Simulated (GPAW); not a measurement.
# In K-edge XANES of CaIn (Pm-3m)

What does one-electron theory with a core hole give for the In K edge of CaIn (Pm-3m)?

Method: X-ray absorption from dipole matrix elements to empty bands, plane-wave PAW LDA, in GPAW 26.7.0.

## Step 1: Set-up

Symmetry: Pm-3m, No. 221, cubic system. The conventional cell has a = 3.843 Å, b = 3.843 Å, c = 3.843 Å, α = 90.00°, β = 90.00°, γ = 90.00°. Nearest to In lie 8 Ca at 3.33 Å. Nearest to Ca lie 8 In at 3.33 Å. Farther neighbours are not listed.

Structure file:

```
In Ca
1.0
     3.84337    0.00000    0.00000
     0.00000    3.84337    0.00000
     0.00000    0.00000    3.84337
In Ca
1 1
Direct
  0.50000 0.50000 0.50000
  0.00000 0.00000 0.00000
```

## Step 2: Ground state of the crystal

A plain self-consistent run shows whether there is a gap, which decides the set-up of the core-hole run.

scf.py reads:

```python
import numpy as np
from ase import Atoms
from ase.parallel import parprint, paropen
from gpaw import GPAW, PW, FermiDirac, Mixer, MixerDif, setup_paths
from gpaw.test import gen
setup_paths.insert(0, '.')
gen('In', name='nch1s', xcname='LDA', corehole=(1, 0, 0), write_xml=True)
from gpaw.mpi import world
world.barrier()

atoms = Atoms('InCa',
    cell=[[3.84336532, 0, 0],
     [0, 3.84336532, 0],
     [0, 0, 3.84336532]],
    scaled_positions=[[0.5, 0.5, 0.5],
     [0, 0, 0]],
    pbc=True)
atoms.calc = calc = GPAW(legacy_gpaw=True, mode=PW(430), xc='LDA', setups={0: 'nch1s'},
    kpts={'size': (7, 7, 7), 'gamma': True}, occupations=FermiDirac(0.05),
    charge=0, mixer=Mixer(0.1, 5, 50), maxiter=150,
    convergence={'density': 0.0001}, txt='scf.txt')
energy = atoms.get_potential_energy() + calc.get_reference_energy()
ef = calc.get_fermi_level()
out = dict(energy=energy, fermi=ef, forces=atoms.get_forces().tolist())
parprint(f'all-electron energy {energy:.4f} eV, Fermi level {ef:.4f} eV')
ev = np.array([[calc.get_eigenvalues(k, s) for k in range(len(calc.get_ibz_k_points()))] for s in range(calc.get_number_of_spins())])
out['homo'], out['lumo'], out['counts'] = ev[ev < ef].max(), ev[ev > ef].min(), sorted(set((ev < ef).sum((0, 2)).tolist()))
out['filled'] = (ev[:, 0] < ef).sum(1).tolist()
import json
with paropen('out.json', 'w') as f:
    json.dump(out, f)
```

Command:

```sh
OMP_NUM_THREADS=1 mpirun -n 4 gpaw python scf.py
```

Numbers of over 12 decimals in the logs are rounded to 6 here.

What it wrote:

```text
Input parameters:
  convergence: {density: 0.0001}
  kpts: {gamma: True,
         size: (7, 7, 7)}
  maxiter: 150
  mixer: {backend: pulay,
          beta: 0.1,
          method: separate,
          nmaxold: 5,
          weight: 50}
  mode: {ecut: 430.0,
         name: pw}
  occupations: {fixmagmom: False,
                name: fermi-dirac,
                width: 0.05}
  setups: {0: nch1s}

Initialize ...

[... PAW data sets ...]

Reference energy: -178300.703276  # eV

Spin-paired calculation

[... convergence settings ...]
Symmetries present (total): 48
  [... symmetry matrices ...]

343 k-points: 7 x 7 x 7 Monkhorst-Pack grid
20 k-points in the irreducible part of the Brillouin zone
       k-points in crystal coordinates                weights
   0:     0.00000000    0.00000000    0.00000000          1/343
   1:     0.14285714    0.00000000    0.00000000          6/343
   2:     0.14285714    0.14285714    0.00000000         12/343
   3:     0.14285714    0.14285714    0.14285714          8/343
   4:     0.28571429    0.00000000    0.00000000          6/343
   5:     0.28571429    0.14285714    0.00000000         24/343
   6:     0.28571429    0.14285714    0.14285714         24/343
   7:     0.28571429    0.28571429    0.00000000         12/343
   8:     0.28571429    0.28571429    0.14285714         24/343
   9:     0.28571429    0.28571429    0.28571429          8/343
          ...
  19:     0.42857143    0.42857143    0.42857143          8/343

Wave functions: Plane wave expansion
  Cutoff energy: 430.000 eV
  Number of coefficients (min, max): 1127, 1189
  Pulay-stress correction: 0.000000 eV/Ang^3 (de/decut=0.000000)
  Using FFTW library
  Wavefunction extrapolation:
    Improved wavefunction reuse through dual PAW basis

Occupation numbers: Fermi-Dirac:
  width: 0.0500  # eV

Eigensolver
   Davidson(niter=2)

Densities:
  Coarse grid: 20*20*20 grid
  Fine grid: 40*40*40 grid
  Total Charge: 0.000000

Density mixing:
  Method: separate
  Backend: pulay
  Linear mixing parameter: 0.1
  old densities: 5
  Width of damping distribution: 1.1
  Damping of long wavelength oscillations: 50

[... Hamiltonian set-up ...]
Number of atoms: 2
Number of atomic orbitals: 14
Number of bands in calculation: 14
Number of valence electrons: 23
Bands to converge: occupied

... initialized

Initializing position-dependent things.

Density initialized from atomic densities
Creating initial wave functions:
  14 bands from LCAO basis set

Positions:
   0 In     1.921683    1.921683    1.921683    ( 0.0000,  0.0000,  0.0000)
   1 Ca     0.000000    0.000000    0.000000    ( 0.0000,  0.0000,  0.0000)

Unit cell:
           periodic     x           y           z      points  spacing
  1. axis:    yes    3.843365    0.000000    0.000000    20     0.1922
  2. axis:    yes    0.000000    3.843365    0.000000    20     0.1922
  3. axis:    yes    0.000000    0.000000    3.843365    20     0.1922

  Lengths:   3.843365   3.843365   3.843365
  Angles:   90.000000  90.000000  90.000000

Effective grid spacing dv^(1/3) = 0.1922

iter:   1    -6.584865
iter:   2    -6.793953   -0.86  -1.46
iter:   3    -6.808998   -1.60  -1.55
iter:   4    -6.790891   -2.25  -1.66
iter:   5    -6.798787   -2.44  -1.88
iter:   6    -6.789733c  -3.23  -2.62
iter:   7    -6.789265c  -4.34  -2.78
iter:   8    -6.789119c  -4.28  -2.99
iter:   9    -6.789136c  -5.11  -3.46
iter:  10    -6.789118c  -6.04  -3.66
iter:  11    -6.789119c  -5.68  -3.78
iter:  12    -6.789116c  -7.11  -4.20c
iter:  13    -6.789115c  -7.38  -4.44c
iter:  14    -6.789114c  -7.69c -4.48c

Converged after 14 iterations.

Dipole moment: (0.000000, 0.000000, -0.000000) |e|*Ang

Energy contributions relative to reference atoms: (reference = -178300.703276)

Kinetic:         +7.289284
Potential:       -3.917138
External:        +0.000000
XC:              -9.861071
Entropy (-ST):   -0.011906
Local:           -0.294236
SIC:             +0.000000
--------------------------
Free energy:     -6.795067
Extrapolated:    -6.789114

Showing only first 2 kpts
 Kpt  Band  Eigenvalues  Occupancy
  0     9     -1.86529    2.00000
  0    10      8.48036    0.00000
  0    11      8.48036    0.00000
  0    12      8.48036    0.00000

  1     9     -1.64772    2.00000
  1    10      5.89151    0.00006
  1    11      8.07798    0.00000
  1    12      8.07798    0.00000

Fermi level: 5.36786

No gap
No difference between direct/indirect transitions

Forces in eV/Ang:
  0 In    0.00000    0.00000    0.00000
  1 Ca   -0.00000   -0.00000   -0.00000
Scalar-relativistic atomic LDA calculation for In (Indium, Z=49)
Core hole in 1s state (1s occupation: 2.0)
750 radial gridpoints.
|------------------------------------------------|
|------------------------------------------------|
[... the atom generator's iteration count ...]

Energy contributions:
-------------------------
Kinetic:    +6115.706985
XC:          -154.227029
Potential: -11835.281838
-------------------------
Total:      -5873.801881

state      eigenvalue         ekin         rmax
-----------------------------------------------
1s^2.0 : -1017.581163  1293.631098        0.019
2s^2.0 :  -152.446255   268.061049        0.109
2p^6.0 :  -137.031768   255.000706        0.087
3s^2.0 :   -28.909165    75.654698        0.316
3p^6.0 :   -23.842856    70.276235        0.309
3d^10.0:   -15.913640    63.755979        0.258
4s^2.0 :    -4.386138    20.023956        0.769
4p^6.0 :    -2.868927    16.821852        0.815
4d^10.0:    -0.688051    10.519707        0.931
5s^2.0 :    -0.311406     2.273089        2.145
5p^1.0 :    -0.099218     1.069591        2.831
-----------------------------------------------
(units: Bohr and Hartree)

Generating PAW setup
Kinetic energy of the core from tauc = 6169.397022
Cutoffs:
rc(s)=2.240
rc(p)=2.350
rc(d)=2.170
rc(vbar)=2.230
rc(comp)=2.150
rc(nct)=2.350

Kinetic energy of the core states: 6004.894149
Charge: 0.0
Core electrons: 36.0
Valence electrons: 13.0
Pseudo-core charge: 0.566428
Shape function alpha=2.163
Pseudo-electron charge 6.831912
state    eigenvalue         norm
--------------------------------
5s(2) :    -0.311406     1.087807
*s    :     0.688594
5p(1) :    -0.099218     1.008179
*p    :     0.900782
4d(10):    -0.688051     0.308169
*d    :     0.311949
--------------------------------

Diagonalizing with gridspacing h=0.050

state   all-electron     PAW
-------------------------------
5s:      -0.311406    -0.312130
5p:      -0.099218    -0.099945
4d:      -0.688051    -0.689005
*f:                    0.063553
-------------------------------
all-electron energy -178307.4924 eV, Fermi level 5.3679 eV
```

The job ended after 3.9 s (4 MPI ranks of Arm Neoverse V2, shared host; peak memory 0.17 GiB; 15 s of CPU time).

The mesh shows no gap, so the system is treated as a metal and the core electron is put at the Fermi level (neutral cell).

## Step 3: Spectrum without a core hole, In atom 1

This cheap baseline ignores the attraction of the hole: it shows the absorber's empty states as they are in the ground state. The data set with a hole of occupation 0 only carries the core orbital.

The absorber has 8 Ca at 3.33 Å and 6 In at 3.84 Å (cube and octahedron, as in bcc, site symmetry m-3m).

xas.py reads:

```python
import numpy as np
from ase import Atoms
from ase.parallel import parprint, paropen
from gpaw import GPAW, PW, FermiDirac, Mixer, MixerDif, setup_paths
from gpaw.test import gen
setup_paths.insert(0, '.')
gen('In', name='nch1s', xcname='LDA', corehole=(1, 0, 0), write_xml=True)
from gpaw.mpi import world
world.barrier()

atoms = Atoms('InCa',
    cell=[[3.84336532, 0, 0],
     [0, 3.84336532, 0],
     [0, 0, 3.84336532]],
    scaled_positions=[[0.5, 0.5, 0.5],
     [0, 0, 0]],
    pbc=True)
atoms.calc = calc = GPAW(legacy_gpaw=True, mode=PW(430), xc='LDA', setups={0: 'nch1s'},
    kpts={'size': (9, 9, 9), 'gamma': True}, occupations=FermiDirac(0.1),
    charge=0, mixer=Mixer(0.1, 5, 50), maxiter=150,
    convergence={'density': 0.0001}, txt='scf.txt')
energy = atoms.get_potential_energy() + calc.get_reference_energy()
ef = calc.get_fermi_level()
out = dict(energy=energy, fermi=ef, forces=atoms.get_forces().tolist())
parprint(f'all-electron energy {energy:.4f} eV, Fermi level {ef:.4f} eV')
ev = np.array([[calc.get_eigenvalues(k, s) for k in range(len(calc.get_ibz_k_points()))] for s in range(calc.get_number_of_spins())])
out['homo'], out['lumo'], out['counts'] = ev[ev < ef].max(), ev[ev > ef].min(), sorted(set((ev < ef).sum((0, 2)).tolist()))
out['filled'] = (ev[:, 0] < ef).sum(1).tolist()

from ase.units import Ha
from gpaw.xas import dipole_matrix_elements
nb = int(calc.get_number_of_electrons() / 2) + 37
top = nb
nscf = calc.fixed_density(kpts={'size': (7, 7, 7), 'gamma': True},
    convergence={'eigenstates': 1.0}, txt='nscf.txt')
nscf.diagonalize_full_hamiltonian(nbands=nb)
cell = atoms.cell.array
ops = [cell.T @ U.T @ np.linalg.inv(cell.T) for U in nscf.wfs.kd.symmetry.op_scc]
E = np.arange(-25, 34, 0.1)
fwhm = np.interp(E, [4, 25], [7.91, 7.91])
Y, X, zero, highest = 0, 0, 1e9, 1e9
for spin in range(nscf.get_number_of_spins()):
    wfs = nscf.wfs
    A = dipole_matrix_elements(wfs.setups[0])
    eps = np.zeros((wfs.kd.nibzkpts, nb))
    d = np.zeros((3, A.shape[1], wfs.kd.nibzkpts, nb), complex)
    for kpt in wfs.kpt_u:
        if kpt.s == spin and 0 in kpt.P_ani:
            eps[kpt.k] = kpt.eps_n * Ha
            d[:, :, kpt.k] = (kpt.weight * wfs.nspins / 2) ** 0.5 * np.inner(A, kpt.P_ani[0])
    world.sum(eps)
    world.sum(d)
    T = np.einsum('amkn,bmkn->abkn', d, d.conj()).real
    T = sum(np.einsum('ai,ijkn,bj->abkn', R, T, R) for R in ops) / len(ops)
    empty = eps > ef
    zero, highest = min(zero, eps[empty].min()), min(highest, eps[:, top - 1].min())
    lines = [(eps, T, empty)] if spin == 0 else lines + [(eps, T, empty)]
for eps, T, empty in lines:
    f = np.einsum('aakn->akn', T).reshape(3, -1)
    x = eps.ravel() - zero
    w = np.interp(x, E, fwhm) / 2.35482
    g = np.exp(-0.5 * ((E[:, None] - x) / w) ** 2) / (w * (2 * np.pi) ** 0.5)
    Y = Y + (f * empty.ravel()) @ g.T
    X = X + (f * ~empty.ravel()) @ g.T
out.update(E=E.round(2).tolist(), xas=Y.tolist(), xes=X.tolist(), zero=zero, valid=highest - zero, nk=len(eps), nb=nb)
for i in range(0, len(E), 10):
    parprint(f'{E[i]:7.2f}', *(f'{v:10.3e}' for v in Y[:, i]))
import json
with paropen('out.json', 'w') as f:
    json.dump(out, f)
```

Command:

```sh
OMP_NUM_THREADS=1 mpirun -n 4 gpaw python xas.py
```

What it wrote:

```text
Input parameters:
  convergence: {density: 0.0001}
  kpts: {gamma: True,
         size: (9, 9, 9)}
  maxiter: 150
  mixer: {backend: pulay,
          beta: 0.1,
          method: separate,
          nmaxold: 5,
          weight: 50}
  mode: {ecut: 430.0,
         name: pw}
  occupations: {fixmagmom: False,
                name: fermi-dirac,
                width: 0.1}
  setups: {0: nch1s}

Initialize ...

[...]
*d    :     0.311949
--------------------------------

Diagonalizing with gridspacing h=0.050

state   all-electron     PAW
-------------------------------
5s:      -0.311406    -0.312130
5p:      -0.099218    -0.099945
4d:      -0.688051    -0.689005
*f:                    0.063553
-------------------------------
all-electron energy -178307.4636 eV, Fermi level 5.5697 eV
[...]
32.00  1.343e-08  1.343e-08  1.343e-08
  33.00  1.132e-08  1.132e-08  1.132e-08
[key lines of the parts left out:]
Converged after 14 iterations.
Dipole moment: (-0.000000, -0.000000, -0.000000) |e|*Ang
Free energy:     -6.778234
Fermi level: 5.56969
```

Wall time 24 s (4 MPI ranks); peak memory 0.33 GiB; 96 s of CPU time.

The In K spectrum, In atom 1, no core hole (energy from the lowest empty level; intensity scaled to a mean of 1 over the first 20 eV):

| E (eV) | intensity |
| --- | --- |
| -2.00 | 0.30 |
| -1.25 | 0.38 |
| -0.50 | 0.46 |
| 0.25 | 0.56 |
| 1.00 | 0.65 |
| 1.75 | 0.73 |
| 2.50 | 0.82 |
| 3.25 | 0.90 |
| 4.00 | 0.96 |
| 4.75 | 1.02 |
| 5.50 | 1.07 |
| 6.25 | 1.11 |
| 7.00 | 1.14 |
| 7.75 | 1.15 |
| 8.50 | 1.15 |
| 9.25 | 1.14 |
| 10.00 | 1.12 |
| 10.75 | 1.10 |
| 11.50 | 1.08 |
| 12.25 | 1.06 |
| 13.00 | 1.04 |
| 13.75 | 1.03 |
| 14.50 | 1.02 |
| 15.25 | 1.02 |
| 16.00 | 1.01 |
| 16.75 | 1.01 |
| 17.50 | 1.01 |
| 18.25 | 1.00 |
| 19.00 | 0.99 |
| 19.75 | 0.98 |
| 20.50 | 0.97 |
| 21.25 | 0.96 |
| 22.00 | 0.96 |
| 22.75 | 0.96 |
| 23.50 | 0.97 |
| 24.25 | 0.98 |
| 25.00 | 0.99 |
| 25.75 | 1.01 |
| 26.50 | 1.02 |
| 27.25 | 1.02 |
| 28.00 | 1.02 |
| 28.75 | 1.00 |
| 29.50 | 0.96 |
| 30.25 | 0.91 |

Main maxima below 27 eV (height): 8.2 eV (1.15). A K edge sees empty p states on the absorber.

The same matrix elements for filled bands give the In K emission of In atom 1 (ground-state approximation; energy from the lowest empty level, largest value 1):

| E (eV) | emission |
| --- | --- |
| -24.00 | 0.00 |
| -23.25 | 0.00 |
| -22.50 | 0.00 |
| -21.75 | 0.00 |
| -21.00 | 0.00 |
| -20.25 | 0.00 |
| -19.50 | 0.00 |
| -18.75 | 0.00 |
| -18.00 | 0.00 |
| -17.25 | 0.00 |
| -16.50 | 0.00 |
| -15.75 | 0.00 |
| -15.00 | 0.00 |
| -14.25 | 0.00 |
| -13.50 | 0.00 |
| -12.75 | 0.01 |
| -12.00 | 0.02 |
| -11.25 | 0.03 |
| -10.50 | 0.04 |
| -9.75 | 0.07 |
| -9.00 | 0.11 |
| -8.25 | 0.17 |
| -7.50 | 0.24 |
| -6.75 | 0.33 |
| -6.00 | 0.44 |
| -5.25 | 0.57 |
| -4.50 | 0.69 |
| -3.75 | 0.81 |
| -3.00 | 0.91 |
| -2.25 | 0.98 |
| -1.50 | 1.00 |
| -0.75 | 0.98 |
| 0.00 | 0.91 |
| 0.75 | 0.81 |
| 1.50 | 0.69 |
| 2.25 | 0.56 |
| 3.00 | 0.43 |

Emission maxima: -1.4 eV (1.00).

## Step 4: Supercell without a hole, the energy reference

The photon energy needs a difference of total energies, so the cell and mesh of the coming hole run are first run without a hole.

Changes to scf.py since step 2:

```diff
@@ -10,11 +10,17 @@
 
-atoms = Atoms('InCa',
-    cell=[[3.84336532, 0, 0],
-     [0, 3.84336532, 0],
-     [0, 0, 3.84336532]],
-    scaled_positions=[[0.5, 0.5, 0.5],
-     [0, 0, 0]],
+atoms = Atoms('In4Ca4',
+    cell=[[3.84336532, 3.84336532, 3.84336532],
+     [-3.84336532, 3.84336532, -3.84336532],
+     [-3.84336532, 3.84336532, 3.84336532]],
+    scaled_positions=[[0.5, 0, 0],
+     [0, 0.5, 0],
+     [0.5, 0.5, 0.5],
+     [0, 0, 0.5],
+     [0, 0, 0],
+     [0.5, 0.5, 0],
+     [0, 0.5, 0.5],
+     [0.5, 0, 0.5]],
     pbc=True)
 atoms.calc = calc = GPAW(legacy_gpaw=True, mode=PW(430), xc='LDA', setups={0: 'nch1s'},
-    kpts={'size': (7, 7, 7), 'gamma': True}, occupations=FermiDirac(0.05),
+    kpts={'size': (5, 5, 5), 'gamma': True}, occupations=FermiDirac(0.1),
     charge=0, mixer=Mixer(0.1, 5, 50), maxiter=150,
```

Command:

```sh
OMP_NUM_THREADS=1 mpirun -n 4 gpaw python scf.py
```

What it wrote:

```text
Input parameters:
  convergence: {density: 0.0001}
  kpts: {gamma: True,
         size: (5, 5, 5)}
  maxiter: 150
  mixer: {backend: pulay,
          beta: 0.1,
          method: separate,
          nmaxold: 5,
          weight: 50}
  mode: {ecut: 430.0,
         name: pw}
  occupations: {fixmagmom: False,
                name: fermi-dirac,
                width: 0.1}
  setups: {0: nch1s}

Initialize ...

[...]
*s    :     0.688594
5p(1) :    -0.099218     1.008179
*p    :     0.900782
4d(10):    -0.688051     0.308169
*d    :     0.311949
--------------------------------

Diagonalizing with gridspacing h=0.050

state   all-electron     PAW
-------------------------------
5s:      -0.311406    -0.312130
5p:      -0.099218    -0.099945
4d:      -0.688051    -0.689005
*f:                    0.063553
-------------------------------
all-electron energy -713229.8997 eV, Fermi level 5.5344 eV
[key lines of the parts left out:]
Converged after 16 iterations.
Dipole moment: (-0.000000, 0.000000, -0.000000) |e|*Ang
Free energy:    -27.141351
Fermi level: 5.53443
```

Wall time 24 s (4 MPI ranks); peak memory 0.26 GiB; 97 s of CPU time.

Reference energy: -713229.900 eV with the cores included.

[end of part 1 of 3]

[Banner, clock and machine lines of the logs are left out without a mark of their own.]

[Logs are printed without paths, hosts, clocks, repeated set-up lines and the standing remarks that a program may print on its own settings, such as how far it seeks lower states.]

[Hosts, paths, dates, database ids (printed as entryN), source tags and the programs' standing remarks are cut or masked in the printed files.]

[Lists of maxima count a maximum above −3 eV only where it reaches 4 % of the highest in the window and stands out from its surroundings by 2 % of it (1.5 % where it reaches 55 %); shoulders and weaker maxima are passed over, and of the rest the first, up to two pre-edge ones and the few strongest are named.]
